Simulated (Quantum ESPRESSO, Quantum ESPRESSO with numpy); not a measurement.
# Carriers in SnO2, part 6 of 7

Aim: where do the bands of SnO2 have their extrema, how heavy are electrons and holes, and what Seebeck coefficient follows?

Quantum ESPRESSO 7.5; DFT PBEsol, scalar-relativistic, plane waves, GBRV ultrasoft pseudopotentials.

So far, gap on the ground-state mesh (eV): step 2 (a first look on a coarse mesh) 1.78; step 3 (relaxing the structure) 2.08. The relaxed cell has a = 8.897 Å (conventional setting).

**7. Effective masses**

Central differences along 13 directions give the curvature at each extremum. Two step lengths are used, which the caption names.

File bands.in:

```
&CONTROL
  verbosity = 'high'
  calculation = 'bands'
  prefix      = 'x'
  outdir      = './tmp'
  pseudo_dir  = './pseudo'
/
&SYSTEM
  nbnd = 70
  ibrav       = 0
  nat         = 12
  ntyp        = 2
  ecutwfc     = 45.0
  ecutrho     = 270.0
  occupations = 'fixed'
/
&ELECTRONS
  diago_full_acc = .true.
  diago_thr_init = 1.0d-9
  conv_thr         = 1.0d-12
  mixing_beta      = 0.7
  electron_maxstep = 100
/
ATOMIC_SPECIES
 Sn    118.7100  Sn.upf
 O      15.9990  O.upf
CELL_PARAMETERS angstrom
     0.000000000    4.448377081    4.448377081
     4.448377081    0.000000000    4.448377081
     4.448377081    4.448377081    0.000000000
ATOMIC_POSITIONS crystal
 Sn     0.125000000   0.125000000   0.625000000
 Sn     0.625000000   0.125000000   0.125000000
 Sn     0.125000000   0.625000000   0.125000000
 Sn     0.125000000   0.125000000   0.125000000
 O      0.889881770   0.889881770   0.889881770
 O      0.889881770   0.330354691   0.889881770
 O      0.889881770   0.889881770   0.330354691
 O      0.330354691   0.889881770   0.889881770
 O      0.919645309   0.360118230   0.360118230
 O      0.360118230   0.360118230   0.919645309
 O      0.360118230   0.919645309   0.360118230
 O      0.360118230   0.360118230   0.360118230
K_POINTS crystal
 106
   0.000000000  0.000000000  0.000000000 1
   0.000000000  0.005663850  0.005663850 1
   0.005663850  0.000000000  0.005663850 1
   0.005663850  0.005663850  0.000000000 1
   0.004004946  0.004004946  0.008009893 1
  -0.004004946  0.004004946  0.000000000 1
   0.004004946  0.008009893  0.004004946 1
  -0.004004946  0.000000000  0.004004946 1
      [... 98 more points cut here ...]
```

Run with:

```sh
> OMP_NUM_THREADS=1 mpirun -n 4 pw.x -nk 4 -in bands.in > bands.out
```

Log:

```text
[banner, memory and clock lines left out]
Program PWSCF v.7.5

     Atomic positions and unit cell read from directory:
     ./tmp/x.save/

     Message from routine setup:
     using ibrav=0 with symmetry is DISCOURAGED, use correct ibrav instead

     G-vector sticks info

     bravais-lattice index     =            0
     lattice parameter (alat)  =      11.8882  a.u.
     unit-cell volume          =    1188.0409 (a.u.)^3
     number of atoms/cell      =           12
     number of atomic types    =            2
     number of electrons       =       104.00
     number of Kohn-Sham states=           70
     kinetic-energy cutoff     =      45.0000  Ry
     charge density cutoff     =     270.0000  Ry
     Exchange-correlation= SLA  PW   PSX  PSC
                           (   1   4  10   8   0   0   0)

     celldm(1)=  11.888182  celldm(2)=   0.000000  celldm(3)=   0.000000
     celldm(4)=   0.000000  celldm(5)=   0.000000  celldm(6)=   0.000000

     crystal axes: (cart. coord. in units of alat)
               a(1) = (   0.000000   0.707107   0.707107 )
               a(2) = (   0.707107   0.000000   0.707107 )
               a(3) = (   0.707107   0.707107   0.000000 )

     reciprocal axes: (cart. coord. in units 2 pi/alat)
               b(1) = ( -0.707107  0.707107  0.707107 )
               b(2) = (  0.707107 -0.707107  0.707107 )
               b(3) = (  0.707107  0.707107 -0.707107 )

     PseudoPot. # 1 for Sn read from file:
     ./pseudo/Sn.upf
     Pseudo is Ultrasoft + core correction, Zval = 14.0
     Using radial grid of  891 points,  6 beta functions with:
                l(1) =   0
                l(2) =   0
                l(3) =   1
                l(4) =   1
                l(5) =   2
                l(6) =   2
     Q(r) pseudized with  8 coefficients,  rinner =    1.350   1.350   1.350
                                                       1.350   1.350

     PseudoPot. # 2 for O  read from file:
     ./pseudo/O.upf
     Pseudo is Ultrasoft + core correction, Zval =  6.0
     Using radial grid of  737 points,  5 beta functions with:
                l(1) =   0
                l(2) =   0
                l(3) =   1
                l(4) =   1
                l(5) =   2
     Q(r) pseudized with  8 coefficients,  rinner =    0.900   0.900   0.900
                                                       0.900   0.900

     atomic species   valence    mass     pseudopotential
     Sn               14.00   118.71000     Sn( 1.00)
     O                 6.00    15.99900     O ( 1.00)

     48 Sym. Ops., with inversion, found (24 have fractional translation)

   Cartesian axes

     site n.     atom                  positions (alat units)
         1        Sn     tau(   1) = (   0.5303301   0.5303301   0.1767767  )
         2        Sn     tau(   2) = (   0.1767767   0.5303301   0.5303301  )
         3        Sn     tau(   3) = (   0.5303301   0.1767767   0.5303301  )
         4        Sn     tau(   4) = (   0.1767767   0.1767767   0.1767767  )
         5        O      tau(   5) = (   1.2584829   1.2584829   1.2584829  )
         6        O      tau(   6) = (   0.8628375   1.2584829   0.8628375  )
         7        O      tau(   7) = (   0.8628375   0.8628375   1.2584829  )
         8        O      tau(   8) = (   1.2584829   0.8628375   0.8628375  )
         9        O      tau(   9) = (   0.5092841   0.9049295   0.9049295  )
        10        O      tau(  10) = (   0.9049295   0.9049295   0.5092841  )
        11        O      tau(  11) = (   0.9049295   0.5092841   0.9049295  )
        12        O      tau(  12) = (   0.5092841   0.5092841   0.5092841  )

   Crystallographic axes

     site n.     atom                  positions (cryst. coord.)
         1        Sn     tau(   1) = (  0.1250000  0.1250000  0.6250000  )
         2        Sn     tau(   2) = (  0.6250000  0.1250000  0.1250000  )
         3        Sn     tau(   3) = (  0.1250000  0.6250000  0.1250000  )
         4        Sn     tau(   4) = (  0.1250000  0.1250000  0.1250000  )
         5        O      tau(   5) = (  0.8898818  0.8898818  0.8898818  )
         6        O      tau(   6) = (  0.8898818  0.3303547  0.8898818  )
         7        O      tau(   7) = (  0.8898818  0.8898818  0.3303547  )
         8        O      tau(   8) = (  0.3303547  0.8898818  0.8898818  )
         9        O      tau(   9) = (  0.9196453  0.3601182  0.3601182  )
        10        O      tau(  10) = (  0.3601182  0.3601182  0.9196453  )
        11        O      tau(  11) = (  0.3601182  0.9196453  0.3601182  )
        12        O      tau(  12) = (  0.3601182  0.3601182  0.3601182  )

     number of k points=   106
                       cart. coord. in units 2pi/alat
        k(    1) = (   0.0000000   0.0000000   0.0000000), wk =   0.0188679
        k(    2) = (   0.0080099  -0.0000000   0.0000000), wk =   0.0188679
        k(    3) = (  -0.0000000   0.0080099   0.0000000), wk =   0.0188679
        k(    4) = (   0.0000000  -0.0000000   0.0080099), wk =   0.0188679
        k(    5) = (   0.0056638   0.0056638  -0.0000000), wk =   0.0188679
        k(    6) = (   0.0056638  -0.0056638  -0.0000000), wk =   0.0188679
        [...]

                       cryst. coord.
        k(    1) = (   0.0000000   0.0000000   0.0000000), wk =   0.0188679
        k(    2) = (  -0.0000000   0.0056639   0.0056639), wk =   0.0188679
        k(    3) = (   0.0056639  -0.0000000   0.0056639), wk =   0.0188679
        k(    4) = (   0.0056639   0.0056639  -0.0000000), wk =   0.0188679
        k(    5) = (   0.0040049   0.0040049   0.0080099), wk =   0.0188679
        k(    6) = (  -0.0040049   0.0040049  -0.0000000), wk =   0.0188679
        [...]

     Dense  grid:    89115 G-vectors     FFT dimensions: (  64,  64,  64)

     Smooth grid:    48455 G-vectors     FFT dimensions: (  60,  60,  60)

     Dynamical RAM for                 wfc:       6.47 MB

     Dynamical RAM for     wfc (w. buffer):       6.47 MB

     Dynamical RAM for           str. fact:       2.72 MB

     Dynamical RAM for           local pot:       0.00 MB

     Dynamical RAM for          nlocal pot:      16.26 MB

     Dynamical RAM for                qrad:       2.64 MB

     Dynamical RAM for          rho,v,vnew:      10.08 MB

     Dynamical RAM for           G-vectors:       5.47 MB

     Dynamical RAM for          h,s,v(r/c):       0.90 MB

     Dynamical RAM for          <psi|beta>:       0.19 MB

     Dynamical RAM for                 psi:      12.94 MB

     Dynamical RAM for                hpsi:      12.94 MB

     Dynamical RAM for                spsi:      12.94 MB

     Dynamical RAM for      wfcinit/wfcrot:      13.05 MB

     Dynamical RAM for           addusdens:      66.97 MB

     Check: negative core charge=   -0.000003

     The potential is recalculated from file :
     ./tmp/x.save/charge-density

     Starting wfcs are   68 randomized atomic wfcs +    2 random wfcs

     Band Structure Calculation
     Davidson diagonalization with overlap

     Computing kpt #:     1  of    27 on this pool

     Computing kpt #:     2  of    27 on this pool

     Computing kpt #:     3  of    27 on this pool

     Computing kpt #:     4  of    27 on this pool

     Computing kpt #:     5  of    27 on this pool

     Computing kpt #:     6  of    27 on this pool

     Computing kpt #:     7  of    27 on this pool

     Computing kpt #:     8  of    27 on this pool

     Computing kpt #:     9  of    27 on this pool

     Computing kpt #:    10  of    27 on this pool

     Computing kpt #:    11  of    27 on this pool

     Computing kpt #:    12  of    27 on this pool

     Computing kpt #:    13  of    27 on this pool

     Computing kpt #:    14  of    27 on this pool

     Computing kpt #:    15  of    27 on this pool

     Computing kpt #:    16  of    27 on this pool

[...]
Computing kpt #:    20  of    27 on this pool

     Computing kpt #:    21  of    27 on this pool

     Computing kpt #:    22  of    27 on this pool

     Computing kpt #:    23  of    27 on this pool

     Computing kpt #:    24  of    27 on this pool

     Computing kpt #:    25  of    27 on this pool

     Computing kpt #:    26  of    27 on this pool

     Computing kpt #:    27  of    27 on this pool

     ethr =  1.00E-09,  avg # of iterations = 40.6

     End of band structure calculation

          k = 0.0000 0.0000 0.0000 (  5985 PWs)   bands (ev):

   -14.9639 -14.9639 -14.9639 -14.3954 -14.1274 -14.1274 -13.9630 -13.9630
   -13.9630 -13.9444 -13.9444 -13.9444 -13.8871 -13.8871 -13.7536 -13.7536
   -13.7536 -13.7131 -13.7131 -13.7131 -12.3875 -11.4427 -10.8227 -10.8227
   -10.8227  -9.1427  -9.1427  -9.1427  -0.7811  -0.7811  -0.7811   0.7642
     0.7642   1.3677   1.6730   3.1353   3.1353   3.1353   3.3796   3.3796
     3.3796   4.8747   4.8747   5.1925   5.1925   5.1925   5.2536   5.2536
     5.2536   5.6595   5.6595   5.6595   7.7388  11.2042  11.2042  11.2042
    11.7196  11.7196  11.7196  14.5893  16.3813  16.3813  16.8825  17.3126
    17.3126  17.3126  17.4064  17.4064  17.4224  17.4224

          k = 0.0080-0.0000 0.0000 (  5985 PWs)   bands (ev):

   -14.9638 -14.9638 -14.9638 -14.3954 -14.1275 -14.1274 -13.9630 -13.9629
   -13.9629 -13.9445 -13.9445 -13.9444 -13.8871 -13.8871 -13.7536 -13.7536
   -13.7536 -13.7132 -13.7132 -13.7132 -12.3874 -11.4428 -10.8226 -10.8226
   -10.8225  -9.1428  -9.1427  -9.1427  -0.7811  -0.7811  -0.7809   0.7643
     0.7644   1.3677   1.6730   3.1350   3.1353   3.1353   3.3793   3.3797
     3.3797   4.8742   4.8747   5.1923   5.1923   5.1925   5.2533   5.2536
     5.2536   5.6593   5.6595   5.6595   7.7396  11.2042  11.2044  11.2044
    11.7200  11.7200  11.7201  14.5894  16.3809  16.3813  16.8822  17.3123
    17.3123  17.3128  17.3800  17.4065  17.4224  17.4224

          k =-0.0000 0.0080 0.0000 (  5985 PWs)   bands (ev):

[...]
17.3123  17.3128  17.3800  17.4065  17.4224  17.4224

          k = 0.0000-0.0000 0.0080 (  5985 PWs)   bands (ev):

[...]
17.3123  17.3128  17.3800  17.4065  17.4224  17.4224

     [... levels at further points cut ...]
          k = 0.0173-0.0173-0.0173 (  6003 PWs)   bands (ev):

   -14.9637 -14.9629 -14.9629 -14.3948 -14.1276 -14.1276 -13.9631 -13.9628
   -13.9628 -13.9454 -13.9454 -13.9445 -13.8876 -13.8876 -13.7544 -13.7537
   -13.7537 -13.7141 -13.7141 -13.7131 -12.3866 -11.4439 -10.8237 -10.8198
   -10.8198  -9.1450  -9.1450  -9.1418  -0.7804  -0.7804  -0.7777   0.7673
     0.7673   1.3677   1.6742   3.1301   3.1348   3.1348   3.3780   3.3780
     3.3804   4.8716   4.8716   5.1894   5.1894   5.1913   5.2473   5.2547
     5.2547   5.6581   5.6587   5.6587   7.7494  11.2056  11.2065  11.2065
    11.7201  11.7273  11.7273  14.5909  16.3778  16.3778  16.8776  17.3021
    17.3021  17.3114  17.3363  17.3363  17.4236  17.5047

     XML data file, pseudopotentials, collected wavefunctions
```

It took 3.6 min on 4 MPI ranks of Arm Neoverse V2, shared host; peak memory 0.13 GiB; 14 min of CPU time.

This step gave:

| Item | Value |
| --- | --- |
| gap | 2.079 eV |
| least direct gap at the extrema | 2.079 eV |

Principal masses from central differences at 0.008 and 0.03 1/Å; none where several bands meet, where no mass tensor could be fitted or where the gap at the point is too small for a parabola; 0.04 and 0.08 1/Å away from Γ, extrapolated to zero step, since the plane-wave count jumps with k. Band extrema:

| band | point | k1 | k2 | k3 | valleys in the zone | degeneracy | E - E_VBM (eV) | direct gap there (eV) | m1 (m_e) | m2 (m_e) | m3 (m_e) | DOS mass of one valley (m_e) | conductivity mass (m_e) | non-parabolicity (1/eV) |
| --- | --- | --- | --- | --- | --- | --- | --- | --- | --- | --- | --- | --- | --- | --- |
| conduction | Γ | 0 | 0 | 0 | 1 | 1 | 2.079 | 2.079 | 0.325 | 0.325 | 0.325 | 0.325 | 0.325 | - |
| valence | Γ | 0 | 0 | 0 | 1 | 3 | 0 | 2.079 | - | - | - | - | - | - |

Cartesian directions of the cell. Directional masses, by row:

| band | point | branch from the edge | offset from the edge (eV) | m along 100 (m_e) | m along 010 (m_e) | m along 001 (m_e) | m along 110 (m_e) | m along 101 (m_e) | m along 011 (m_e) | m along 111 (m_e) |
| --- | --- | --- | --- | --- | --- | --- | --- | --- | --- | --- |
| conduction | Γ | 1 | 0 | 0.325 | 0.325 | 0.325 | 0.325 | 0.325 | 0.325 | 0.325 |
| valence | Γ | 1 | 0 | 13.7 | 13.7 | 13.7 | 13 | 13 | 13 | 4.06 |
| valence | Γ | 2 | 0 | 13.7 | 13.7 | 13.7 | 3 | 3 | 3 | 4.06 |
| valence | Γ | 3 | 0 | 1.29 | 1.29 | 1.29 | 1.94 | 1.94 | 1.94 | 2.33 |

The band alignment (eV, zero at the valence-band maximum):

|  | energy (eV) |
| --- | --- |
| conduction Γ | 2.08 |
| valence Γ | 0.00 |
| valence Γ | 0.00 |
| valence Γ | 0.00 |

The refined gap is 2.079 eV, within a few meV of the value on the ground-state mesh. The valence top is threefold here, which spin–orbit coupling would split.

**8. Boltzmann transport at constant relaxation time**

Boltzmann transport with one relaxation time: doping only moves the chemical potential, and τ drops out of the Seebeck and Hall coefficients.

This step: DFT PBEsol, scalar-relativistic, plane waves, GBRV ultrasoft pseudopotentials (Quantum ESPRESSO with numpy post-processing).

Numbers from this step:

```
hole density-of-states mass at 300 K     : 16.3 m_e, all valleys
electron density-of-states mass at 300 K : 0.318 m_e, all valleys; rough where light
gap used                                 : 2.079 eV
```

(Continued in part 7 of 7.)

[Launcher and loader lines and one remark on files are left out of these logs.]

[Logs are printed without paths, hosts, clocks, repeated set-up lines and the standing remarks that a program may print on its own settings, such as how far it seeks lower states.]

[Hosts, paths, dates, database ids (printed as entryN), source tags and the programs' standing remarks are cut or masked in the printed files.]
